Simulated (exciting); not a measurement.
Two BSE runs for the S L₂,₃ edge of Na2S, space group Fm-3m. Run A: exciting, all-electron LAPW+lo, PBEsol, exchange and screened direct term (singlet BSE), 3×3×3 shifted k points, 26 conduction bands, |G+q| up to 3 bohr⁻¹ (2.5 in the exchange term), full RPA screening with nempty = 51, Lorentzian half width 0.45 eV. Run B has a fault in its input.

Energy from the Kohn–Sham onset, core level to the lowest empty state found on the meshes used; one zero for both, scaled to A's maximum:

| E (eV) | A | B |
| --- | --- | --- |
| -5.0 | 0.01 | 0.01 |
| -4.5 | 0.02 | 0.01 |
| -4.0 | 0.02 | 0.01 |
| -3.5 | 0.02 | 0.02 |
| -3.0 | 0.03 | 0.02 |
| -2.5 | 0.03 | 0.02 |
| -2.0 | 0.04 | 0.03 |
| -1.5 | 0.07 | 0.04 |
| -1.0 | 0.13 | 0.06 |
| -0.5 | 0.22 | 0.12 |
| 0.0 | 0.22 | 0.21 |
| 0.5 | 0.29 | 0.20 |
| 1.0 | 0.31 | 0.26 |
| 1.5 | 0.36 | 0.28 |
| 2.0 | 0.43 | 0.32 |
| 2.5 | 0.55 | 0.38 |
| 3.0 | 0.53 | 0.49 |
| 3.5 | 0.59 | 0.47 |
| 4.0 | 0.56 | 0.50 |
| 4.5 | 0.48 | 0.51 |
| 5.0 | 0.47 | 0.42 |
| 5.5 | 0.47 | 0.40 |
| 6.0 | 0.54 | 0.39 |
| 6.5 | 0.59 | 0.43 |
| 7.0 | 0.76 | 0.47 |
| 7.5 | 0.96 | 0.56 |
| 8.0 | 0.98 | 0.71 |
| 8.5 | 0.96 | 0.81 |
| 9.0 | 0.96 | 0.77 |
| 9.5 | 0.81 | 0.81 |
| 10.0 | 0.79 | 0.71 |
| 10.5 | 0.76 | 0.63 |
| 11.0 | 0.71 | 0.61 |
| 11.5 | 0.76 | 0.58 |
| 12.0 | 0.83 | 0.56 |
| 12.5 | 0.87 | 0.62 |
| 13.0 | 0.95 | 0.65 |
| 13.5 | 0.92 | 0.71 |
| 14.0 | 0.91 | 0.76 |
| 14.5 | 0.84 | 0.75 |
| 15.0 | 0.78 | 0.74 |
| 15.5 | 0.75 | 0.68 |
| 16.0 | 0.69 | 0.63 |
| 16.5 | 0.74 | 0.60 |
| 17.0 | 0.75 | 0.57 |
| 17.5 | 0.70 | 0.63 |
| 18.0 | 0.76 | 0.64 |
| 18.5 | 0.78 | 0.60 |
| 19.0 | 0.76 | 0.66 |
| 19.5 | 0.76 | 0.67 |
| 20.0 | 0.78 | 0.63 |
| 20.5 | 0.84 | 0.64 |

The database entry behind the starting cell differs from later determinations by our own check (about 0.15 % long), so it need not match the best structure at ambient conditions.

Q: What most likely went wrong in run B?

The basis cutoff rgkmax is far too low (basis cutoff rgkmax from 7 to 4.5). The spectrum differs from run A by 22 % r.m.s. The highest maximum lies at 8.5 eV (0.81), against 7.7 eV (1.00). The first bright state moves from -0.58 to -0.07 eV. The lowest bare transition of this run lies at 1.19 eV, against 0.63. A small basis shifts bands and core levels against each other. Other settings could leave a like mark; this is the change that was made.

Wall times in the study that this comes from, which may hold more runs than are used here (exciting, PBEsol, LAPW, Na2S, 3 atoms), all on 2 MPI ranks of Arm Neoverse V2, shared host:

| run | k-mesh | empty bands | runs | wall time |
| --- | --- | --- | --- | --- |
| SCF | 4×4×4 | – | 2 | 15 s each |
| core-level BSE | 3×3×3 | 26 | 1 | 16 min |
| SCF (altered settings) | 4×4×4 | – | 1 | 14 s |
| core-level BSE (altered settings) | 3×3×3 | 26 | 1 | 15 min |

Each time is that of one step. Some steps read the files of earlier runs, which need not all be listed here.

[Hosts, paths, dates, database ids (printed as entryN), source tags and the programs' standing remarks are cut or masked in the printed files.]
